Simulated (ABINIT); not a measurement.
# Quasiparticle gap of Mg2Ge (Fm-3m) in ABINIT

How does a plane-wave GW calculation on Mg2Ge (Fm-3m) run from the first input to the gap?

Main program and level: ABINIT 10.8.3; PBE and many-body steps on it, plane waves.

The database entry behind the starting cell differs from later determinations by our own check (0.1 to 0.3 % short, probably kX units), so it need not match the best structure at ambient conditions.

### Step 1. The structure

Symmetry: Fm-3m, No. 225, cubic system. The conventional cell has a = 6.378 Å, b = 6.378 Å, c = 6.378 Å, α = 90.00°, β = 90.00°, γ = 90.00°. Nearest to Mg lie 4 Ge at 2.76 Å. Ge has 8 Mg at 2.76 Å nearest. Farther neighbours are not listed.

The cell and positions come from the Crystallography Open Database and are kept as given unless a step says otherwise.

### Step 2. Ground state

This step: ABINIT 10.8.3; DFT, PBE, plane waves, norm-conserving pseudopotentials.

The ground-state density comes first.

run.abi

```
acell 3*1.0 Angstrom
rprim 
  -0.000000000000 3.189000000000 3.189000000000
  3.189000000000 -0.000000000000 3.189000000000
  3.189000000000 3.189000000000 -0.000000000000
ntypat 2
znucl 12 32
natom 3
typat 1 1 2
xred 
  0.250000000000 0.250000000000 0.250000000000
  0.750000000000 0.750000000000 0.750000000000
  0.000000000000 0.000000000000 0.000000000000
pp_dirpath "pseudos"
pseudos "Mg.upf, Ge.upf"
ecut 56
ngkpt 6 6 6
nshiftk 1
shiftk 0 0 0
kptopt 1
chksymbreak 0
nband 26
occopt 1
tolvrs 1e-10
nstep 60
prtwf 0
optforces 0
optstress 0
indata_prefix "in"
outdata_prefix "out"
tmpdata_prefix "tmp"
```

Started as:

```bash
OMP_NUM_THREADS=1 mpirun -n 4 abinit run.abi > log
```

Numbers of over 12 decimals in the logs are rounded to 6 here.

Output:

```text
.Version 10.8.3 of ABINIT. v10.8.2 released Aug 2026.

 Symmetries : space group Fm -3 m (#225); Bravais cF (face-center cubic)
================================================================================
 Values of the parameters that define the memory need of the present run
     intxc =       0    ionmov =       0      iscf =       7    lmnmax =       6
     lnmax =       6     mgfft =      60  mpssoang =       3    mqgrid =    3001
     natom =       3  nloc_mem =       1    nspden =       1   nspinor =       1
    nsppol =       1      nsym =      48    n1xccc =    2501    ntypat =       2
    occopt =       1   xclevel =       2
-    mband =          26        mffmem =           1         mkmem =           4
       mpw =        8800          nfft =      216000          nkpt =          16
================================================================================
  Rough estimation (10% accuracy) of disk space for files :
================================================================================

--------------------------------------------------------------------------------
------------- Echo of variables that govern the present computation ------------
--------------------------------------------------------------------------------
 -outvars: echo values of preprocessed input variables --------
            acell      1.8897261259E+00  1.8897261259E+00  1.8897261259E+00 Bohr

      chksymbreak           0
             ecut      5.60000000E+01 Hartree
-          fftalg         312

              ixc     -101130
              kpt      0.00000000E+00  0.00000000E+00  0.00000000E+00
                       1.66666667E-01  0.00000000E+00  0.00000000E+00
                       3.33333333E-01  0.00000000E+00  0.00000000E+00
                       5.00000000E-01  0.00000000E+00  0.00000000E+00
                       1.66666667E-01  1.66666667E-01  0.00000000E+00
                       3.33333333E-01  1.66666667E-01  0.00000000E+00
                       5.00000000E-01  1.66666667E-01  0.00000000E+00
                      -3.33333333E-01  1.66666667E-01  0.00000000E+00
                      -1.66666667E-01  1.66666667E-01  0.00000000E+00
   [... 5 further rows ...]
                      -3.33333333E-01  3.33333333E-01  1.66666667E-01
                      -3.33333333E-01  5.00000000E-01  1.66666667E-01
         kptrlatt        6    0    0      0    6    0      0    0    6
          kptrlen      5.11351618E+01
P           mkmem           4
            natom           3
            nband          26
            ngfft          60      60      60
             nkpt          16
            nstep          60
             nsym          48
           ntypat           2
              occ      2.000000  2.000000  2.000000  2.000000  2.000000  2.000000
                       2.000000  2.000000  2.000000  2.000000  2.000000  2.000000
                       2.000000  2.000000  2.000000  2.000000  2.000000  2.000000
                       2.000000  2.000000  2.000000  0.000000  0.000000  0.000000
                       0.000000  0.000000
        optforces           0
        optstress           0
            prtwf           0
            rprim     -0.0000000000E+00  3.1890000000E+00  3.1890000000E+00
[...]
spgroup         225

           tolvrs      1.00000000E-10

             xred      2.5000000000E-01  2.5000000000E-01  2.5000000000E-01
[...]
znucl       12.00000   32.00000

================================================================================

 chkinp: Checking input parameters for consistency.

================================================================================
== DATASET  1 ==================================================================
-   mpi_nproc: 4, omp_nthreads: 1 (-1 if OMP is not activated)

--- !DatasetInfo
iteration_state: {dtset: 1, }
dimensions: {natom: 3, nkpt: 16, mband: 26, nsppol: 1, nspinor: 1, nspden: 1, mpw: 8800, }
cutoff_energies: {ecut:  56.0, pawecutdg:  -1.0, }
electrons: {nelect:   4.20000000E+01, charge:   0.00000000E+00, occopt:   1.00000000E+00, tsmear:   1.00000000E-02, }

 Real(R)+Recip(G) space primitive vectors, cartesian coordinates (Bohr,Bohr^-1):
 R(1)=  0.0000000  6.0263366  6.0263366  G(1)= -0.0829691  0.0829691  0.0829691
 R(2)=  6.0263366  0.0000000  6.0263366  G(2)=  0.0829691 -0.0829691  0.0829691
 R(3)=  6.0263366  6.0263366  0.0000000  G(3)=  0.0829691  0.0829691 -0.0829691
 Unit cell volume ucvol=  4.3771372E+02 bohr^3
 Angles (23,13,12)=  6.00000000E+01  6.00000000E+01  6.00000000E+01 degrees

 getcut: wavevector=  0.0000  0.0000  0.0000  ngfft=  60  60  60
         ecut(hartree)=     56.000   => boxcut(ratio)=   2.08989

--- Pseudopotential description ------------------------------------------------
- Mg Generated using ONCVPSP code by D. R. Hamann
- 12.00000  10.00000  171031                  znucl, zion, pspdat
12 -101130 1 -1 1510                          pspcod,pspxc,lmax,lloc,mmax
     nproj     2     2     0
  pspatm : epsatm=    9.22893308
         --- l  ekb(1:nproj) -->
[...]
pspatm: atomic psp has been read  and splines computed

- Ge Generated using ONCVPSP code by D. R. Hamann
- 32.00000  22.00000  171031                  znucl, zion, pspdat
12 -101130 2 -1 1560                          pspcod,pspxc,lmax,lloc,mmax
     nproj     2     2     2
  pspatm : epsatm=   22.66992952
         --- l  ekb(1:nproj) -->
[...]
pspatm: atomic psp has been read  and splines computed

   1.72736742E+03                                ecore*ucvol(ha*bohr**3)
--------------------------------------------------------------------------------

_setup2: Arith. and geom. avg. npw (full set) are    8762.319    8762.309

================================================================================

--- !BeginCycle
iteration_state: {dtset: 1, }
solver: {iscf: 7, nstep: 60, nline: 4, wfoptalg: 0, }
tolerances: {tolvrs: 1.00E-10, }

     iter   Etot(hartree)      deltaE(h)  residm     vres2
 ETOT  1  -396.34604057274    -3.963E+02 1.095E+00 7.244E+02
 ETOT  2  -398.15824151621    -1.812E+00 6.790E-02 3.170E+03
 ETOT  3  -398.40252668550    -2.443E-01 2.405E-03 7.375E+02
 ETOT  4  -398.46453849185    -6.201E-02 2.542E-03 1.987E+01
 ETOT  5  -398.46673724359    -2.199E-03 1.639E-04 1.036E+00
 ETOT  6  -398.46681082964    -7.359E-05 5.542E-05 1.568E-03
 ETOT  7  -398.46681079152     3.812E-08 1.483E-05 1.677E-03
 ETOT  8  -398.46681091352    -1.220E-07 6.978E-05 1.583E-04
 ETOT  9  -398.46681092772    -1.420E-08 8.669E-06 1.421E-05
 ETOT 10  -398.46681092891    -1.189E-09 1.243E-04 6.470E-08
 ETOT 11  -398.46681092888     3.348E-11 1.203E-05 6.753E-10
 ETOT 12  -398.46681092887     1.876E-12 1.801E-04 3.408E-12

 At SCF step   12       vres2   =  3.41E-12 < tolvrs=  1.00E-10 =>converged.

--- !ResultsGS
iteration_state: {dtset: 1, }
comment   : Summary of ground state results
lattice_vectors:
- [ -0.0000000,   6.0263366,   6.0263366, ]
- [  6.0263366,  -0.0000000,   6.0263366, ]
- [  6.0263366,   6.0263366,  -0.0000000, ]
lattice_lengths: [   8.52253,    8.52253,    8.52253, ]
lattice_angles: [ 60.000,  60.000,  60.000, ] # degrees, (23, 13, 12)
lattice_volume:   4.3771372E+02
convergence: {deltae:  1.876E-12, res2:  3.408E-12, residm:  1.801E-04, diffor:  0.000E+00, }
etotal    :  -3.98466811E+02
entropy   :   0.00000000E+00
fermie    :   1.82424901E-01
cartesian_stress_tensor: null
pressure_GPa: null
xred      :
- [  2.5000E-01,   2.5000E-01,   2.5000E-01, Mg]
- [  7.5000E-01,   7.5000E-01,   7.5000E-01, Mg]
- [  0.0000E+00,   0.0000E+00,   0.0000E+00, Ge]
cartesian_forces: null
force_length_stats: {min: null, max: null, mean: null, }

 Integrated electronic density in atomic spheres:
 ------------------------------------------------
 Atom  Sphere_radius  Integrated_density
[...]
2        2.00000          8.29504452
    3        2.00000         19.57767698
================================================================================

 ----iterations are completed or convergence reached----

 Mean square residual over all n,k,spin=   43.580E-08; max=  18.006E-05
 reduced coordinates (array xred) for    3 atoms
       0.250000000000      0.250000000000      0.250000000000
       0.750000000000      0.750000000000      0.750000000000
       0.000000000000      0.000000000000      0.000000000000
 rms dE/dt=  0.0000E+00; max dE/dt=  0.0000E+00; dE/dt below (all hartree)
    1       0.000000000000      0.000000000000      0.000000000000
    2       0.000000000000      0.000000000000      0.000000000000
    3       0.000000000000      0.000000000000      0.000000000000

 cartesian coordinates (angstrom) at end:
    1      1.594500     1.594500     1.594500
    2      4.783500     4.783500     4.783500
    3      0.000000     0.000000     0.000000
 length scales=  1.889726125908  1.889726125908  1.889726125908 bohr
              =  1.000000000000  1.000000000000  1.000000000000 angstroms
 prteigrs : about to open file out_EIG
 Fermi (or HOMO) energy (hartree) =   0.18242   Average Vxc (hartree)=  -0.34152
 Eigenvalues (hartree) for nkpt=  16  k points:
 kpt#   1, nband= 26, wtk=  0.00463, kpt=  0.0000  0.0000  0.0000 (reduced coord)
  -5.80048   -3.85741   -3.85741   -3.85741   -2.61608   -2.61597   -1.39517   -1.39517
  -1.39517   -1.39467   -1.39467   -1.39467   -0.68688   -0.68688   -0.68688   -0.68622
  -0.68622   -0.17647    0.18242    0.18242    0.18242    0.22084    0.28571    0.28571
   0.28571    0.40768
 prteigrs : prtvol=0 or 1, do not print more k-points.

--- !EnergyTerms
iteration_state     : {dtset: 1, }
comment             : Components of total free energy in Hartree
kinetic             :  2.01821718366812E+02
hartree             :  1.73734337201377E+02
xc                  : -4.34315208201681E+01
Ewald energy        : -1.68414749635494E+02
psp_core            :  3.94634062563900E+00
local_psp           : -4.57915678571502E+02
non_local_psp       : -1.08207258095538E+02
total_energy        : -3.98466810928874E+02
total_energy_eV     : -1.08428342983899E+04
band_energy         : -6.85278606351401E+01

== END DATASET(S) ==============================================================
================================================================================

 -outvars: echo values of variables after computation  --------
           etotal     -3.9846681093E+02
            nband          26
             nkpt          16
          spgroup         225
 [... the other variables as echoed above ...]

 Calculation completed.
```

The job ended after 21 s (4 MPI ranks of AMD EPYC 9R45, shared host; peak memory 0.6 GiB; 81 s of CPU time).

This step gave:

| Property | Result |
| --- | --- |
| total energy | -10842.8343 eV |
| gap | 0.1350 eV |
| k of the valence top | 0, 0, 0 |
| k of the conduction bottom | 0.5, 0.5, 0 |
| least direct gap | 1.045 eV |

The gap is indirect, with the least direct gap 0.91 eV higher.

(Continued in part 2 of 3.)

[Paths, hosts, dates, memory and timing lines, banners, echoed tables and standing remarks are left out of the program output.]

[Logs are printed without paths, hosts, clocks, repeated set-up lines and the standing remarks that a program may print on its own settings, such as how far it seeks lower states.]

[Runs of the session that timed out or met a known fault of the program may be left out.]

[Hosts, paths, dates, database ids (printed as entryN), source tags and the programs' standing remarks are cut or masked in the printed files.]

[G0W0 gaps are taken among the corrected bands and points alone; a level outside them can change the order at an edge.]

[Where the unnamed code stands beside ABINIT at settings called matched, ABINIT's density can come from a denser mesh and the files from another edition; pairs whose starting gaps differed by over 0.03 eV were left out, so agreement reads better than it is.]
